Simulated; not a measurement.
## YbSi2 (P6/mmm): phonon inputs changed

Which inputs matter for the phonons of YbSi2 (P6/mmm), and which break the run?

Program: an electronic-structure code. Level of theory: DFT PBEsol, scalar-relativistic, plane waves, PAW. Results are calculated unless marked as measured.

## (1) The structure

It takes space group P6/mmm (No. 191, hexagonal). The conventional cell has a = 4.002 Å, b = 4.002 Å, c = 3.811 Å, α = 90.00°, β = 90.00°, γ = 120.00°. Yb has 12 Si at 2.99 Å nearest. Si has 3 Si at 2.31 Å and 6 Yb at 2.99 Å nearest. Farther neighbours are not listed.

## (2) Modes at Γ

The cell comes from relaxations at this level that are not shown. The zone centre comes first: it holds the modes that light can see, as far as symmetry allows. No field response is asked, since the mesh shows no gap.

Contents of input.yaml:

```yaml
crystal:
  lattice:
    - [4.0022650225, 0.0, 0.0]
    - [-2.0011325113, 3.4660631822, 0.0]
    - [0.0, 0.0, 3.8108478866]
  atoms:
    - { symbol: Yb, position: [0.0, 0.0, 0.0] }
    - { symbol: Si, position: [0.3333333333, 0.6666666667, 0.5] }
    - { symbol: Si, position: [0.6666666667, 0.3333333333, 0.5] }
kpoints:
  mp_grid: { grid: [12, 12, 12] }
hamiltonian:
  xc: pbesol
scf:
  occupations: { method: methfessel_paxton, width: 0.2 }
output:
  eigenvalues: true
phonons:
  method: dfpt
```

Run with:

```
dft run input.yaml --threads 8 --pin off --max-ram 14336MiB --backend cpu --events-out ev --progress --plain --runs-dir out
```

Numbers of over 12 decimals in the logs are rounded to 6 here.

Output:

```text
zone centre: on kpoints.mp_grid the ground state, and the responses unless they are solved on pairs of k-points, stand on 301 of the mesh's 1728 k-points, reduced under 4 symmetry operations, with k and −k counted as one. Each operation leaves every solved displacement unchanged or reverses it
Engine: dft, x86_64-unknown-linux-gnu
Pseudopotentials: kind: paw
Pseudopotential: Yb, paw, valence charge 24, recommended cutoff 420 eV (normal), Yb.paw
Pseudopotential: Si, paw, valence charge 4, recommended cutoff 420 eV (normal), Si.paw
Functional definition: PBEsol
  exchange = pbesol_x
  correlation = pbesol_c
Crystal: 3 atoms, lattice volume = 52.864 Å³
Basis set: ecut = 420 eV, 1021 PW (Γ), exchange–correlation on 54×54×54 points (8 copies of the dense FFT grid, shifted against one another)
Bands: 20, of which v1, the nominal top of the filled ones, is band 16 counted from 1 (15 counted from 0)
Symmetry: 24 space group operations
k-points: 301 of 1728 (irreducible under 4 space group operations, time reversal used)
Non-local potential: Yb, projectors of the file, l = 0: 3, l = 1: 2, l = 2: 2, l = 3: 3
Non-local potential: Si, projectors of the file, l = 0: 2, l = 1: 2, l = 2: 2
PAW form: soft (Blöchl's): semilocal exchange-correlation on the pseudo side does not see the compensation charge
PAW frozen core: Yb, regenerated for the run's functional, and the local potential with it (the file was generated under x = pbe(κ = 0.804, μ = 0.219515), c = pbe(β = 0.066725))
PAW frozen core: Si, regenerated for the run's functional, and the local potential with it (the file was generated under x = pbe(κ = 0.804, μ = 0.219515), c = pbe(β = 0.066725))
PAW one-centre angular grid: Yb, 590 points (default); XC on 64 Gauss nodes
PAW one-centre angular grid: Si, 110 points (default); XC on 64 Gauss nodes
Initial density: superposition of atomic densities (chi_scale 0.1, normalization cell)
Initial wavefunctions: pseudopotential atomic-orbital guess
Functional: x = pbesol(κ = 0.804, μ = 0.123457), c = pbesol(β = 0.046)
SCF iter   1: F=—  HF=-14922.153382 eV  |F-HF|=—  |Δ(HF+E_count)|=         —  Δρ=1.93e-1  dr2=1.92e1  ethr=3.10e-3  ⟨swp⟩=6.2  Hψ=71893  notcnv=0
automatic band count: the SCF goes on with 24 bands, as 20 were too few: they end inside the smearing window of the response
preconditioner: auto → Kerker (q_TF=auto, 2.509 Å⁻¹)  [metal: Δε(μ)=0.012 eV  Ē_g=10.709 eV  σ=0.200 eV  W_gap=0.05  n_scr=20 (ndim 8)  ℏωp=28.0 eV  f_vac=0.000  D(μ)=11.52/eV (n_scr^D=210)]
SCF iter   2: F=—  HF=-14921.495805 eV  |F-HF|=—  |Δ(HF+E_count)|=   6.58e-1  S|Δr|=    0.00e0  Δρ=9.93e-2  dr2=5.26e0  ethr=3.10e-3  ⟨swp⟩=2.0  Hψ=10765  notcnv=0  defer=182
SCF iter   3: F=—  HF=-14921.237566 eV  |F-HF|=—  |Δ(HF+E_count)|=   2.58e-1  S|Δr|=    0.00e0  Δρ=2.39e-2  dr2=3.53e-1  ethr=3.10e-3  ⟨swp⟩=2.0  Hψ=8217  notcnv=0  defer=191
SCF iter   4: F=—  HF=-14921.208837 eV  |F-HF|=—  |Δ(HF+E_count)|=   2.87e-2  S|Δr|=    0.00e0  Δρ=1.24e-2  dr2=9.15e-2  ethr=1.10e-3  ⟨swp⟩=1.2  Hψ=9711  notcnv=0  defer=499
SCF iter   5: F=—  HF=-14921.201455 eV  |F-HF|=—  |Δ(HF+E_count)|=   7.38e-3  S|Δr|=    0.00e0  Δρ=6.77e-3  dr2=2.72e-2  ethr=2.86e-4  ⟨swp⟩=1.2  Hψ=6900  notcnv=0  defer=499
SCF iter   6: F=—  HF=-14921.198726 eV  |F-HF|=—  |Δ(HF+E_count)|=   2.73e-3  S|Δr|=    0.00e0  Δρ=1.99e-3  dr2=2.25e-3  ethr=8.49e-5  ⟨swp⟩=1.4  Hψ=6831  notcnv=0  defer=499
SCF iter   7: F=—  HF=-14921.198426 eV  |F-HF|=—  |Δ(HF+E_count)|=   3.00e-4  S|Δr|=    0.00e0  Δρ=3.62e-4  dr2=4.26e-5  ethr=7.02e-6  ⟨swp⟩=2.0  Hψ=10726  notcnv=0  defer=499
SCF iter   8: F=—  HF=-14921.198391 eV  |F-HF|=—  |Δ(HF+E_count)|=   3.44e-5  S|Δr|=    0.00e0  Δρ=4.66e-4  dr2=1.17e-4  ethr=1.33e-7  ⟨swp⟩=2.0  Hψ=11463  notcnv=0  defer=499
SCF iter   9: F=—  HF=-14921.198379 eV  |F-HF|=—  |Δ(HF+E_count)|=   1.23e-5  S|Δr|=    0.00e0  Δρ=1.25e-4  dr2=9.28e-6  ethr=1.33e-7  ⟨swp⟩=2.4  Hψ=8612  notcnv=0  defer=499
SCF iter  10: F=—  HF=-14921.198378 eV  |F-HF|=—  |Δ(HF+E_count)|=   8.95e-7  S|Δr|=    0.00e0  Δρ=2.37e-5  dr2=3.05e-7  ethr=2.90e-8  ⟨swp⟩=1.9  Hψ=7744  notcnv=0  defer=499
SCF iter  11: F=—  HF=-14921.198379 eV  |F-HF|=—  |Δ(HF+E_count)|=   7.86e-7  S|Δr|=    0.00e0  Δρ=3.92e-6  dr2=1.04e-8  ethr=9.53e-10  ⟨swp⟩=2.1  Hψ=8764  notcnv=0  defer=499
SCF iter  12: F=—  HF=-14921.198379 eV  |F-HF|=—  |Δ(HF+E_count)|=   1.63e-9  S|Δr|=    0.00e0  Δρ=3.21e-7  dr2=3.68e-11  ethr=3.26e-11  ⟨swp⟩=2.0  Hψ=10655  notcnv=0  defer=499
SCF iter  13: F=-14921.198379 eV  HF=-14921.198379 eV  |F-HF|=1.82e-12  |Δ(HF+E_count)|=  4.73e-11  S|Δr|=    0.00e0  Δρ=1.19e-7  dr2=4.36e-12  ethr=1.00e-12  ⟨swp⟩=14.0  Hψ=47186  notcnv=0
SCF 1 converged in 13 iterations: F = -14921.198379 eV  dr2 = 4.36e-12
  greatest PAW one-centre occupation: 0.997 electrons in one spin orbital (limit 2), on the Yb atom at site 0 (counted from 0), in its partial waves of l = 0
DFPT response loops at Γ: preconditioner auto → Kerker (q_TF=auto, 2.509 Å⁻¹) (partly filled bands, converged f_vac=0.000); β = 1.00, the filter's whole step (`scf.mixing.beta` (0.50) is not read by the response loops under this deck's `scf.mixing.preconditioner`; to damp them name `kerker` or `kerker_dos`, under which they read `scf.mixing.beta`, and type it under 1.00, their step now; both keys bind the ground state too); Broyden in place of MSR1
SCF converged after 13 iterations
Stability not checked: this state was not tested for a lower state beside it, because cold or Methfessel-Paxton smearing, or corrected tetrahedra, fill the levels in a way that the test cannot read (fill_not_monotonic; see scf.lower_state_search)
Free energy (F): -14921.198379 eV
Harris-Foulkes:  -14921.198379 eV  (|F-HF|=1.82e-12)
Internal energy: -14921.201747 eV  (E = F + TS)
E sigma→0 (E₀):  -14921.199221 eV
Entropy (-TS):   0.003369 eV (1.123 meV/atom)
Fermi energy:    13.068157 eV
--- Per-component energies (eV) ---
  E_band       = 110.772441
  E_kinetic    = 450.059222
  E_local      = -6412.553351  (includes V_loc(G=0)·N_el)
  E_nonlocal   = 589.052385
  E_hartree    = 2832.918463
  E_xc         = -278.428404
  E_vxc        = -305.685578  (∫ρ·V_xc dr)
  E_paw        = -8225.558863  (= ΣΔE_a)
  E_vpaw       = 124.062907  (= ΣTr[D̂ρ^β])
  E_aug_tail   = 0.000013  (compensation charges beyond the density's cutoff)
  E_ewald      = -3877.883528
  E_core_change = 1.192315  (= ΣΔE_core)
  E_smearing   = 0.003369  (= −TS)
  E_closure    = 0.000000  (closes the sum)
  Σ components = -14921.198379   (vs F -14921.198379, Δ=0.00e0)
--- Band table (eV; the first three rows and the last of 301) ---
  k-point 0: bands = [... 12 lower, 12.3393, 12.3393, 12.5107, 12.7245, 13.0916, 14.5801, 14.5801, 17.2502, ... 4 higher]
  k-point 1: bands = [... 12 lower, 12.3469, 12.3469, 12.5108, 13.1018, 13.1882, 14.3084, 14.3084, 17.6507, ... 4 higher]
  k-point 2: bands = [... 12 lower, 12.3715, 12.3715, 12.5110, 13.1359, 13.7717, 13.7717, 14.1040, 17.1490, ... 4 higher]
  k-point 300: bands = [... 12 lower, 12.4123, 12.4196, 12.4257, 12.4918, 14.9362, 15.1756, 16.2066, 18.1748, ... 4 higher]
--- Phonons (Γ-DFPT): 4 representative perturbations + reference, on 301 of 1728 k-points (Σ response iterations 12) ---
  k mesh reduced under 4 symmetry operations, with k and −k counted as one. Each operation leaves every solved displacement unchanged or reverses it
  ASR residual: 7.119e-5 → 0.000e0 eV/Å²; symmetrization residual: 7.325e-6 eV/Å²
  ASR residual per site (eV/Å²): 6.03e-5 7.12e-5 7.12e-5
  Γ frequencies (cm⁻¹): 0.00 0.00 0.00 100.07 190.03 190.03 230.21 454.00 454.00
  non-analytic LO–TO correction: not included (Born effective charges unavailable; polar crystals: no LO–TO splitting at Γ)
```

Wall time 16 s (8 threads of Intel Xeon Platinum 8488C (Sapphire Rapids), shared host); peak memory 1.4 GiB; 1.8 min of CPU time.

In the SCF lines HF is the Harris–Foulkes energy and dr2 the Hartree energy of the density residual, in eV; the loop may stop once dr2 is under the threshold and the program's other checks hold. Hψ counts applications of the Hamiltonian.

Numbers from this step:

- volume per atom: 17.62 Å³
- gap on the k-mesh: 0 eV
- sum-rule residual before enforcement: 7.12e-5 eV/Å²
- point group: 6/mmm
- highest optical mode at the zone centre (no LO-TO term): 454 cm⁻¹
- lowest optical zone-centre mode: 100.1 cm⁻¹

Patterns of degenerate modes are one choice out of their space. Modes at Γ, with each element's share of the kinetic energy:

```tsv
mode	frequency (cm⁻¹)	symmetry	Yb %	Si %
1	0.0	acoustic	75	25
2	0.0	acoustic	75	25
3	0.0	acoustic	75	25
4	100.1	B1g	0	100
5	190.0	E1u	25	75
6	190.0	E1u	25	75
7	230.2	A2u	25	75
8	454.0	E2g	0	100
9	454.0	E2g	0	100
```

Displacements in mode 4 (100.1 cm⁻¹), the largest set to 1:
```
Yb1  0.00  0.00  0.00
Si2  0.00  0.00  1.00
Si3  0.00  0.00 -1.00
```

Displacements in mode 9 (454.0 cm⁻¹), the largest set to 1:
```
Yb1  0.00  0.00  0.00
Si2 -1.00  0.00  0.00
Si3  1.00  0.00  0.00
```

Before it was imposed, the acoustic sum rule was missed by 7.1e-5 eV/Å². Small misses are needed for a sound result but don't prove that mesh and cutoff are converged. The lowest optical mode is real, 100 cm⁻¹.

## (3) The dispersion

Stability and thermal properties need the whole zone. Linear response on a 3×3×4 q mesh gives force constants as far as a supercell of that size would.

Edit input.yaml of step 2 so:

```diff
@@ -19 +19,9 @@
   method: dfpt
+  qmesh: [3, 3, 4]
+  temperatures: { t_max: 1000, t_step: 50 }
+  qpath:
+    path:
+      - [[0.0, 0.0, 0.0], [0.5, 0.0, 0.0], [0.33333333, 0.33333333, 0.0], [0.0, 0.0, 0.0], [0.0, 0.0, 0.5], [0.5, 0.0, 0.5], [0.33333333, 0.33333333, 0.5], [0.0, 0.0, 0.5]]
+      - [[0.5, 0.0, 0.5], [0.5, 0.0, 0.0]]
+      - [[0.33333333, 0.33333333, 0.5], [0.33333333, 0.33333333, 0.0]]
+    npoints: 10
```

Output:

```text
Warning: phonons: the dynamical matrix that this run interpolates holds no multipole term above the dipole-dipole one, and a site of this crystal is no centre of inversion, so its interpolated transverse optical and acoustic branches and sound speeds can stay off near Gamma, and the density of states and the thermodynamics with them. What a run solves at a wave vector of phonons.qpoints, Gamma apart, where the deck admits one, is free of this, and under fd what a larger phonons.supercell samples
[...]
Crystal: 3 atoms, lattice volume = 52.864 Å³
Basis set: ecut = 420 eV, 1021 PW (Γ), exchange–correlation on 54×54×54 points (8 copies of the dense FFT grid, shifted against one another)
Bands: 20, of which v1, the nominal top of the filled ones, is band 16 counted from 1 (15 counted from 0)
Symmetry: 24 space group operations
k-points: 133 of 1728
[...]
SCF iter   1: F=—  HF=-14922.153354 eV  |F-HF|=—  |Δ(HF+E_count)|=         —  Δρ=1.93e-1  dr2=1.92e1  ethr=3.10e-3  ⟨swp⟩=6.2  Hψ=31612  notcnv=0
[...]
SCF iter  13: F=-14921.198379 eV  HF=-14921.198379 eV  |F-HF|=7.28e-12  |Δ(HF+E_count)|=  4.37e-11  S|Δr|=    0.00e0  Δρ=1.23e-7  dr2=5.04e-12  ethr=1.00e-12  ⟨swp⟩=13.9  Hψ=20799  notcnv=0
SCF 1 converged in 13 iterations: F = -14921.198379 eV  dr2 = 5.04e-12
[...]
iter 1 solved again at ethr=2.55e-6 eV; its pass at ethr=3.10e-3 eV (dr2=8.17e-4 eV) is discarded
SCF iter   1: F=—  HF=-14921.198376 eV  |F-HF|=—  |Δ(HF+E_count)|=         —  Δρ=4.75e-6  dr2=1.24e-8  ethr=2.55e-6  ⟨swp⟩=3.1  Hψ=21033  notcnv=0
eigensolver tolerance schedule: the retry pair's looser diagonalisation over-reported the residual by 65793.96 of it (diagonalisation noise at an unbounded share of the residual, at the tolerance the schedule requests for it); recorded, not acted on — ethr = c·dr2/N_el stays at c = 1.0e-1
[...]
SCF iter   2: F=—  HF=-14921.198379 eV  |F-HF|=—  |Δ(HF+E_count)|=   3.09e-6  S|Δr|=    0.00e0  Δρ=2.57e-6  dr2=2.27e-9  ethr=3.88e-11  ⟨swp⟩=4.3  Hψ=8566  notcnv=0
[...]
SCF iter  10: F=-14921.198379 eV  HF=-14921.198379 eV  |F-HF|=1.82e-12  |Δ(HF+E_count)|=  1.46e-11  S|Δr|=    0.00e0  Δρ=8.79e-9  dr2=3.58e-14  ethr=1.00e-12  ⟨swp⟩=2.8  Hψ=8570  notcnv=0
SCF 2 converged in 10 iterations: F = -14921.198379 eV  dr2 = 3.58e-14
phonons: the bands overlap, so this run is a metal and interpolates without the dipole-dipole term. If the crystal is really an insulator or semiconductor, its LO-TO splitting is missing
NSCF: frozen V_eff on 133 k-points
WARN: eigensolver did not converge in 21 slots of this pass, the one above among them; of largest residual over every band (k=77): 1 band(s) unlocked (lowest unlocked band 23, counted from 0; max residual 2.98e-2 eV among the unlocked bands, 2.98e-2 eV over every band); of lowest unlocked band (k=3): band 23
[...]
DFPT response loops at q = (0, 0, 0) (fractional): preconditioner auto → Kerker (q_TF=auto, 2.509 Å⁻¹) (partly filled bands, converged f_vac=0.000); β = 1.00, the filter's whole step (`scf.mixing.beta` (0.50) is not read by the response loops under this deck's `scf.mixing.preconditioner`; to damp them name `kerker` or `kerker_dos`, under which they read `scf.mixing.beta`, and type it under 1.00, their step now; both keys bind the ground state too); Broyden in place of MSR1
[...]
SCF converged after 13 iterations
[...]
Free energy (F): -14921.198379 eV
[...]
Internal energy: -14921.201747 eV  (E = F + TS)
E sigma→0 (E₀):  -14921.199221 eV
Entropy (-TS):   0.003369 eV (1.123 meV/atom)
Fermi energy:    13.068157 eV
[...]
--- Band table (eV; the first three rows and the last of 133) ---
  k-point 0: bands = [... 12 lower, 12.3393, 12.3393, 12.5107, 12.7245, 13.0916, 14.5801, 14.5801, 17.2502, ... 4 higher]
  k-point 1: bands = [... 12 lower, 12.3469, 12.3469, 12.5108, 13.1018, 13.1882, 14.3084, 14.3084, 17.6507, ... 4 higher]
  k-point 2: bands = [... 12 lower, 12.3715, 12.3715, 12.5110, 13.1359, 13.7717, 13.7717, 14.1040, 17.1490, ... 4 higher]
  k-point 132: bands = [... 12 lower, 12.3902, 12.4197, 12.4197, 12.4834, 14.3036, 16.5210, 16.5210, 17.6974, ... 4 higher]
--- Phonons (Γ-DFPT): 4 representative perturbations + reference (Σ response iterations 12) ---
  ASR residual: 7.826e-5 → 0.000e0 eV/Å²; symmetrization residual: 8.405e-6 eV/Å²
  ASR residual per site (eV/Å²): 6.05e-5 7.83e-5 7.83e-5
  Γ frequencies (cm⁻¹): 0.00 0.00 0.00 100.07 190.03 190.03 230.21 454.00 454.00
--- Phonons (arbitrary-q DFPT): 9 irreducible q on the 3×3×4 mesh ---
  q = [0.0000, 0.0000, 0.0000] (star 1, of the zone-centre solve; hermiticity 1.39e-6, symmetrization 4.98e-11): -0.00 -0.00 -0.00 100.07 190.03 190.03 230.21 454.00 454.00
  q = [0.0000, 0.0000, 0.2500] (star 2, 4 solved perturbations in 1488 linear systems a pass and spin channel, the states on 516 of 1728 k-point pairs; hermiticity 8.48e-7, symmetrization 1.98e-9): 63.42 63.42 78.16 126.69 182.63 182.63 226.47 454.96 454.96
[...]
q = [0.0000, 0.3333, 0.0000] (star 6, 6 solved perturbations on 546 of 1728 k-point pairs; hermiticity 7.36e-7, symmetrization 2.13e-10): 73.12 81.76 101.36 143.74 170.33 210.19 272.43 439.07 458.56
[...]
sum rule: each row above includes the acoustic sum rule's correction from the zone centre's row sums; it moved no ω² by more than (0.87 cm⁻¹)²
  mesh force constants: q→R imaginary residual 1.21e-16; ASR residual 7.826e-5 → 0.000e0 eV/Å²; symmetrization residual 1.421e-14 eV/Å²
  interpolated dispersion: 93 rows × 9 modes
  density of states and harmonic sums: on the 18×18×16 q-mesh, interpolated from the force constants of a 3×3×4 supercell (no non-analytic term)
  largest difference from the sums on the solved wave vectors: F 2.30e-2 eV, S 3.01e-5 and C_V 7.23e-6 eV/K
  zero-point energy: 0.123877 eV/cell   skipped modes (ω ≤ 0): 3   left out of the sums: 6.43e-5 of the cell's modes: C_V's classical limit lies that fraction below 3 k_B per atom; for a crystal, a wire or a layer, F and S can be off by more, and a phonons.interpolated_qmesh denser along its periods is the remedy for the sampling
```

The job ended after 3.4 min (8 threads; peak memory 2.9 GiB; 25 min of CPU time).

Numbers from this step:

| Property | Result |
| --- | --- |
| sum-rule residual before enforcement | 7.83e-5 eV/Å² |
| lowest frequency on the path | 0 cm⁻¹ |
| highest frequency on the path or at a solved wavevector | 473.5 cm⁻¹ |
| mean frequency | 222 cm⁻¹ |
| Debye temperature (second moment) | 483 K |
| logarithmic mean frequency | 183.8 cm⁻¹ |
| lowest mode on the q mesh (acoustic modes at Γ apart) | 63.42 cm⁻¹ |
| zero-point energy per atom | 41.29 meV |
| heat capacity at 300 K | 22.19 J/(mol atoms K) |
| vibrational entropy at 300 K | 29.58 J/(mol atoms K) |

Frequencies (cm⁻¹) solved at each irreducible wavevector; negative means imaginary. Frequencies by wavevector, by row:

```tsv
q in reciprocal lattice units	star	mode 1	mode 2	mode 3	mode 4	mode 5	mode 6	mode 7	mode 8	mode 9
0 0 0	1	0	0	0	100.1	190	190	230.2	454	454
0 0 0.25	2	63.4	63.4	78.2	126.7	182.6	182.6	226.5	455	455
0 0 -0.5	1	94.2	94.2	122.4	143.6	173.6	173.6	210.8	453.1	453.1
0 0.3333 0	6	73.1	81.8	101.4	143.7	170.3	210.2	272.4	439.1	458.6
0 0.3333 0.25	12	83.6	88.2	109.6	160.5	171	216.6	273.8	435.1	463.4
0 0.3333 -0.5	6	80.5	102.2	120.8	172.7	179.7	220.8	276.8	431.7	467.6
0.3333 0.3333 0	2	101.5	101.5	117.6	172.8	176.1	176.1	368.4	368.4	473.4
0.3333 0.3333 0.25	4	94	94	119.9	171.5	195	195	368.3	368.3	471.8
0.3333 0.3333 -0.5	2	90.4	90.4	124.3	168.2	209.1	209.1	368.3	368.3	473.5
```

Symmetry leaves 9 wavevectors to solve. The lowest mode among them, the acoustic zeros apart, lies at q = (0, 0, 0.25) and is real, 63.4 cm⁻¹.

## (4) Test: a larger cell

The change under test: a larger cell. A larger cell should soften most modes. Against the base run the input also has a 2×2×2 q mesh and a cap on SCF iterations.

Edit input.yaml of step 3 so:

```diff
@@ -2,5 +2,5 @@
   lattice:
-    - [4.0022650225, 0.0, 0.0]
-    - [-2.0011325113, 3.4660631822, 0.0]
-    - [0.0, 0.0, 3.8108478866]
+    - [4.2424009239, 0.0, 0.0]
+    - [-2.121200462, 3.6740269731, 0.0]
+    - [0.0, 0.0, 4.0394987597]
   atoms:
@@ -15,2 +15,3 @@
   occupations: { method: methfessel_paxton, width: 0.2 }
+  max_iter: 90
 output:
@@ -19,3 +20,3 @@
   method: dfpt
-  qmesh: [3, 3, 4]
+  qmesh: [2, 2, 2]
   temperatures: { t_max: 1000, t_step: 50 }
```

Output:

```text
[...]
Crystal: 3 atoms, lattice volume = 62.962 Å³
Basis set: ecut = 420 eV, 1207 PW (Γ), exchange–correlation on 60×60×60 points (8 copies of the dense FFT grid, shifted against one another)
Bands: 20, of which v1, the nominal top of the filled ones, is band 16 counted from 1 (15 counted from 0)
Symmetry: 24 space group operations
k-points: 133 of 1728
[...]
SCF iter   1: F=—  HF=-14921.185399 eV  |F-HF|=—  |Δ(HF+E_count)|=         —  Δρ=1.05e-1  dr2=7.55e0  ethr=3.10e-3  ⟨swp⟩=6.2  Hψ=14093  notcnv=0
[...]
SCF iter  13: F=-14920.838889 eV  HF=-14920.838889 eV  |F-HF|=3.64e-12  |Δ(HF+E_count)|=  1.82e-11  S|Δr|=    0.00e0  Δρ=1.08e-7  dr2=7.53e-12  ethr=1.00e-12  ⟨swp⟩=6.2  Hψ=16335  notcnv=0
SCF 1 converged in 13 iterations: F = -14920.838889 eV  dr2 = 7.53e-12
[...]
SCF iter  10: F=-14920.838889 eV  HF=-14920.838889 eV  |F-HF|=3.64e-12  |Δ(HF+E_count)|=  2.33e-10  S|Δr|=    0.00e0  Δρ=9.69e-8  dr2=5.72e-12  ethr=1.00e-12  ⟨swp⟩=3.2  Hψ=10888  notcnv=0
SCF 2 converged in 10 iterations: F = -14920.838889 eV  dr2 = 5.72e-12
[...]
SCF converged after 13 iterations
[...]
Free energy (F): -14920.838889 eV
[...]
Internal energy: -14920.954269 eV  (E = F + TS)
E sigma→0 (E₀):  -14920.867734 eV
Entropy (-TS):   0.115380 eV (38.460 meV/atom)
Fermi energy:    10.468219 eV
[...]
--- Band table (eV; the first three rows and the last of 133) ---
  k-point 0: bands = [... 12 lower, 10.1281, 10.2676, 10.2878, 10.4082, 10.4135, 11.9540, 11.9540, 14.0280]
  k-point 1: bands = [... 12 lower, 10.1338, 10.2177, 10.2676, 10.4075, 10.9778, 11.7680, 11.7680, 14.2872]
  k-point 2: bands = [... 12 lower, 10.1522, 10.2004, 10.2677, 10.3877, 11.3731, 11.3731, 11.8499, 14.5072]
  k-point 132: bands = [... 12 lower, 10.2013, 10.2104, 10.2104, 10.2412, 11.6478, 13.4187, 13.4187, 14.9663]
[...]
ASR residual: 1.098e-4 → 0.000e0 eV/Å²; symmetrization residual: 6.030e-6 eV/Å²
  ASR residual per site (eV/Å²): 1.10e-4 2.31e-5 2.31e-5
  Γ frequencies (cm⁻¹): 0.00 0.00 0.00 106.27 127.92 127.92 170.48 316.09 316.09
--- Phonons (arbitrary-q DFPT): 4 irreducible q on the 2×2×2 mesh ---
[...]
interpolated dispersion: 93 rows × 9 modes
[...]
```

Run time: 63 s. Hardware: 8 threads; peak memory 1.4 GiB.

The run finished. A setting was moved off its sound value on purpose, so it serves as a test and not as the result.

The fault put into the input: a cell 6 % too long on each side.

(Part 1 of 2 ends here.)

[Logs are printed without paths, hosts, clocks, repeated set-up lines and the standing remarks that a program may print on its own settings, such as how far it seeks lower states.]

[Hosts, paths, dates, database ids (printed as entryN), source tags and the programs' standing remarks are cut or masked in the printed files.]
